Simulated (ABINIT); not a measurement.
# A GW chain in ABINIT: PbSe (Clausthalite)

How does a plane-wave GW calculation on PbSe (Clausthalite) run from the first input to the gap?

Main program and level: ABINIT 10.8.3; PBE and many-body steps on it, plane waves.

**1. Set-up**

The structure is cubic, space group Fm-3m (No. 225). The conventional cell has a = 6.121 Å, b = 6.121 Å, c = 6.121 Å, α = 90.00°, β = 90.00°, γ = 90.00°. Nearest to Pb lie 6 Se at 3.06 Å. Nearest to Se lie 6 Pb at 3.06 Å. Farther neighbours and most contacts between anions are not listed.

The cell and positions come from the Crystallography Open Database and are kept as given unless a step says otherwise.

**2. Ground state**

This step: ABINIT 10.8.3; DFT, PBE with spin-orbit coupling, plane waves, norm-conserving pseudopotentials.

The ground-state density comes first.

File run.abi:

```
acell 3*1.0 Angstrom
rprim 
  -0.000000000000 3.060650000000 3.060650000000
  3.060650000000 0.000000000000 3.060650000000
  3.060650000000 3.060650000000 -0.000000000000
ntypat 2
znucl 82 34
natom 2
typat 1 2
xred 
  0.000000000000 0.000000000000 0.000000000000
  0.500000000000 0.500000000000 0.500000000000
pp_dirpath "pseudos"
pseudos "Pb.upf, Se.upf"
ecut 48
nspinor 2
ngkpt 4 4 4
nshiftk 1
shiftk 0 0 0
kptopt 1
chksymbreak 0
nband 56
occopt 1
tolvrs 1e-10
nstep 60
prtwf 0
optforces 0
optstress 0
indata_prefix "in"
outdata_prefix "out"
tmpdata_prefix "tmp"
```

On the command line:

```bash
> OMP_NUM_THREADS=1 mpirun -n 8 abinit run.abi > log
```

Numbers of over 12 decimals in the logs are rounded to 6 here.

Output:

```text
.Version 10.8.3 of ABINIT. v10.8.2 released Aug 2026.

 Symmetries : space group Fm -3 m (#225); Bravais cF (face-center cubic)
================================================================================
 Values of the parameters that define the memory need of the present run
     intxc =       0    ionmov =       0      iscf =       7    lmnmax =      18
     lnmax =      18     mgfft =      54  mpssoang =       5    mqgrid =    3001
     natom =       2  nloc_mem =       1    nspden =       1   nspinor =       2
    nsppol =       1      nsym =      48    n1xccc =    2501    ntypat =       2
    occopt =       1   xclevel =       2
-    mband =          56        mffmem =           1         mkmem =           1
       mpw =        6183          nfft =      157464          nkpt =           8
================================================================================
  Rough estimation (10% accuracy) of disk space for files :
================================================================================

--------------------------------------------------------------------------------
------------- Echo of variables that govern the present computation ------------
--------------------------------------------------------------------------------
 -outvars: echo values of preprocessed input variables --------
            acell      1.8897261259E+00  1.8897261259E+00  1.8897261259E+00 Bohr

      chksymbreak           0
             ecut      4.80000000E+01 Hartree
-          fftalg         312

              ixc     -101130
              kpt      0.00000000E+00  0.00000000E+00  0.00000000E+00
                       2.50000000E-01  0.00000000E+00  0.00000000E+00
                       5.00000000E-01  0.00000000E+00  0.00000000E+00
                       2.50000000E-01  2.50000000E-01  0.00000000E+00
                       5.00000000E-01  2.50000000E-01  0.00000000E+00
                      -2.50000000E-01  2.50000000E-01  0.00000000E+00
                       5.00000000E-01  5.00000000E-01  0.00000000E+00
                      -2.50000000E-01  5.00000000E-01  2.50000000E-01
         kptrlatt        4    0    0      0    4    0      0    0    4
          kptrlen      3.27180586E+01
P           mkmem           1
            natom           2
            nband          56
            ngfft          54      54      54
             nkpt           8
          nspinor           2
            nstep          60
             nsym          48
           ntypat           2
              occ      1.000000  1.000000  1.000000  1.000000  1.000000  1.000000
                       1.000000  1.000000  1.000000  1.000000  1.000000  1.000000
                       1.000000  1.000000  1.000000  1.000000  1.000000  1.000000
                       1.000000  1.000000  1.000000  1.000000  1.000000  1.000000
                       1.000000  1.000000  1.000000  1.000000  1.000000  1.000000
                       1.000000  1.000000  1.000000  1.000000  1.000000  1.000000
                       1.000000  1.000000  1.000000  1.000000  1.000000  1.000000
                       1.000000  1.000000  1.000000  1.000000  0.000000  0.000000
                       0.000000  0.000000  0.000000  0.000000  0.000000  0.000000
                       0.000000  0.000000
        optforces           0
        optstress           0
            prtwf           0
            rprim     -0.0000000000E+00  3.0606500000E+00  3.0606500000E+00
                       3.0606500000E+00  0.0000000000E+00  3.0606500000E+00
                       3.0606500000E+00  3.0606500000E+00 -0.0000000000E+00
          spgroup         225

           tolvrs      1.00000000E-10

             xred      0.0000000000E+00  0.0000000000E+00  0.0000000000E+00
                       5.0000000000E-01  5.0000000000E-01  5.0000000000E-01
            znucl       82.00000   34.00000

================================================================================

 chkinp: Checking input parameters for consistency.

================================================================================
== DATASET  1 ==================================================================
-   mpi_nproc: 8, omp_nthreads: 1 (-1 if OMP is not activated)

--- !DatasetInfo
iteration_state: {dtset: 1, }
dimensions: {natom: 2, nkpt: 8, mband: 56, nsppol: 1, nspinor: 2, nspden: 1, mpw: 6183, }
cutoff_energies: {ecut:  48.0, pawecutdg:  -1.0, }
electrons: {nelect:   4.60000000E+01, charge:   0.00000000E+00, occopt:   1.00000000E+00, tsmear:   1.00000000E-02, }

 Real(R)+Recip(G) space primitive vectors, cartesian coordinates (Bohr,Bohr^-1):
 R(1)=  0.0000000  5.7837903  5.7837903  G(1)= -0.0864485  0.0864485  0.0864485
 R(2)=  5.7837903  0.0000000  5.7837903  G(2)=  0.0864485 -0.0864485  0.0864485
 R(3)=  5.7837903  5.7837903  0.0000000  G(3)=  0.0864485  0.0864485 -0.0864485
 Unit cell volume ucvol=  3.8696136E+02 bohr^3
 Angles (23,13,12)=  6.00000000E+01  6.00000000E+01  6.00000000E+01 degrees

 getcut: wavevector=  0.0000  0.0000  0.0000  ngfft=  54  54  54
         ecut(hartree)=     48.000   => boxcut(ratio)=   2.11753

--- Pseudopotential description ------------------------------------------------
- Pb Generated using ONCVPSP code by D. R. Hamann
- 82.00000  22.00000  180507                  znucl, zion, pspdat
12 -101130 2 -1 1782                          pspcod,pspxc,lmax,lloc,mmax
     nproj     2     4     4     0
     spin-orbit psp
        nprojso     4     4     0
  pspatm : epsatm=   27.18792780
         --- l  ekb(1:nproj) -->
[...]
1    7.409904    1.294736    0.011676    0.003946
             2    3.444475    0.437989    0.001358    0.000148
  spin-orbit 1    1.483409   -0.533195    0.099372   -0.022495
  spin-orbit 2    0.179886   -0.057429    0.015711   -0.000831
 pspatm: atomic psp has been read  and splines computed

- Se Generated using ONCVPSP code by D. R. Hamann
- 34.00000  24.00000  180506                  znucl, zion, pspdat
12 -101130 2 -1 1214                          pspcod,pspxc,lmax,lloc,mmax
     nproj     2     2     2     0
     spin-orbit psp
        nprojso     4     3     0
  pspatm : epsatm=   25.40007005
         --- l  ekb(1:nproj) -->
[...]
2  -10.023456   -4.446239
  spin-orbit 1    0.229742    0.110085   -0.000668   -0.000080
  spin-orbit 2    0.019957    0.015212   -0.000061
 pspatm: atomic psp has been read  and splines computed

   2.41904790E+03                                ecore*ucvol(ha*bohr**3)
--------------------------------------------------------------------------------

_setup2: Arith. and geom. avg. npw (full set) are    6142.953    6142.932

================================================================================

--- !BeginCycle
iteration_state: {dtset: 1, }
solver: {iscf: 7, nstep: 60, nline: 4, wfoptalg: 0, }
tolerances: {tolvrs: 1.00E-10, }

     iter   Etot(hartree)      deltaE(h)  residm     vres2
 ETOT  1  -546.47159435634    -5.465E+02 1.364E+00 4.125E+01
 ETOT  2  -548.24558125201    -1.774E+00 2.662E-02 7.356E+01
 ETOT  3  -548.25132856271    -5.747E-03 3.929E-03 1.616E+01
 ETOT  4  -548.25296597378    -1.637E-03 1.708E-03 7.352E-01
 ETOT  5  -548.25303942008    -7.345E-05 1.518E-03 3.776E-02
 ETOT  6  -548.25304328162    -3.862E-06 1.288E-03 1.066E-03
 ETOT  7  -548.25304330186    -2.024E-08 4.012E-04 1.387E-03
 ETOT  8  -548.25304341885    -1.170E-07 6.428E-04 3.204E-05
 ETOT  9  -548.25304342109    -2.240E-09 1.643E-04 8.882E-07
 ETOT 10  -548.25304342107     2.467E-11 2.335E-04 6.322E-10
 ETOT 11  -548.25304342115    -8.492E-11 5.602E-05 7.796E-12

 At SCF step   11       vres2   =  7.80E-12 < tolvrs=  1.00E-10 =>converged.

--- !ResultsGS
iteration_state: {dtset: 1, }
comment   : Summary of ground state results
lattice_vectors:
- [ -0.0000000,   5.7837903,   5.7837903, ]
- [  5.7837903,   0.0000000,   5.7837903, ]
- [  5.7837903,   5.7837903,  -0.0000000, ]
lattice_lengths: [   8.17951,    8.17951,    8.17951, ]
lattice_angles: [ 60.000,  60.000,  60.000, ] # degrees, (23, 13, 12)
lattice_volume:   3.8696136E+02
convergence: {deltae: -8.492E-11, res2:  7.796E-12, residm:  5.602E-05, diffor:  0.000E+00, }
etotal    :  -5.48253043E+02
entropy   :   0.00000000E+00
fermie    :   2.56966165E-01
cartesian_stress_tensor: null
pressure_GPa: null
xred      :
- [  0.0000E+00,   0.0000E+00,   0.0000E+00, Pb]
- [  5.0000E-01,   5.0000E-01,   5.0000E-01, Se]
cartesian_forces: null
force_length_stats: {min: null, max: null, mean: null, }

 Integrated electronic density in atomic spheres:
 ------------------------------------------------
 Atom  Sphere_radius  Integrated_density
    1        2.00000         17.99368688
    2        2.00000         21.18677940
================================================================================

 ----iterations are completed or convergence reached----

 Mean square residual over all n,k,spin=   25.537E-08; max=  56.017E-06
 reduced coordinates (array xred) for    2 atoms
       0.000000000000      0.000000000000      0.000000000000
       0.500000000000      0.500000000000      0.500000000000
 rms dE/dt=  0.0000E+00; max dE/dt=  0.0000E+00; dE/dt below (all hartree)
    1       0.000000000000      0.000000000000      0.000000000000
    2       0.000000000000      0.000000000000      0.000000000000

 cartesian coordinates (angstrom) at end:
    1      0.000000     0.000000     0.000000
    2      3.060650     3.060650     3.060650
 length scales=  1.889726125908  1.889726125908  1.889726125908 bohr
              =  1.000000000000  1.000000000000  1.000000000000 angstroms
 prteigrs : about to open file out_EIG
 Fermi (or HOMO) energy (hartree) =   0.25697   Average Vxc (hartree)=  -0.37039
 Eigenvalues (hartree) for nkpt=   8  k points:
 kpt#   1, nband= 56, wtk=  0.01563, kpt=  0.0000  0.0000  0.0000 (reduced coord)
  -7.37131   -7.37131   -5.29371   -5.29371   -5.07792   -5.07792   -5.07792   -5.07792
  -4.85034   -4.85034   -3.32285   -3.32285   -2.50219   -2.50219   -2.50219   -2.50219
  -1.49981   -1.49981   -1.49981   -1.49981   -1.46697   -1.46697   -1.46697   -1.46697
  -1.46694   -1.46694   -0.40478   -0.40478   -0.40478   -0.40478   -0.31052   -0.31052
  -0.31052   -0.31052   -0.31052   -0.31052   -0.23873   -0.23873    0.03401    0.03401
   0.17432    0.17432    0.19866    0.19866    0.19866    0.19866    0.37630    0.37630
   0.46323    0.46323    0.46323    0.46323    0.50263    0.50263    0.50266    0.50267
 prteigrs : prtvol=0 or 1, do not print more k-points.

--- !EnergyTerms
iteration_state     : {dtset: 1, }
comment             : Components of total free energy in Hartree
kinetic             :  2.05177723640298E+02
hartree             :  1.99328305468206E+02
xc                  : -6.28294734179105E+01
Ewald energy        : -2.59808509956887E+02
psp_core            :  6.25139389375948E+00
local_psp           : -5.63406759353278E+02
non_local_psp       : -7.29657236953386E+01
total_energy        : -5.48253043421151E+02
total_energy_eV     : -1.49187253250675E+04
band_energy         : -8.96989709748659E+01

== END DATASET(S) ==============================================================
================================================================================

 -outvars: echo values of variables after computation  --------
           etotal     -5.4825304342E+02
            nband          56
             nkpt           8
          spgroup         225
 [... the other variables as echoed above ...]

 Calculation completed.
```

Wall time 28 s (8 MPI ranks of AMD EPYC 9R45, shared host); peak memory 1 GiB; 3.7 min of CPU time.

Numbers from this step:

* total energy: -14918.7253 eV
* gap: 0.1717 eV
* k of the valence top: 0.5, 0, 0
* k of the conduction bottom: 0.5, 0, 0
* least direct gap: 0.1717 eV

The gap is direct, at (0.500, 0.000, 0.000).

(Continued in part 2 of 3.)

[Paths, hosts, dates, memory and timing lines, banners, echoed tables and standing remarks are left out of the program output.]

[Logs are printed without paths, hosts, clocks, repeated set-up lines and the standing remarks that a program may print on its own settings, such as how far it seeks lower states.]

[Runs of the session that timed out or met a known fault of the program may be left out.]

[Hosts, paths, dates, database ids (printed as entryN), source tags and the programs' standing remarks are cut or masked in the printed files.]

[G0W0 gaps are taken among the corrected bands and points alone; a level outside them can change the order at an edge.]

[Where the unnamed code stands beside ABINIT at settings called matched, ABINIT's density can come from a denser mesh and the files from another edition; pairs whose starting gaps differed by over 0.03 eV were left out, so agreement reads better than it is.]
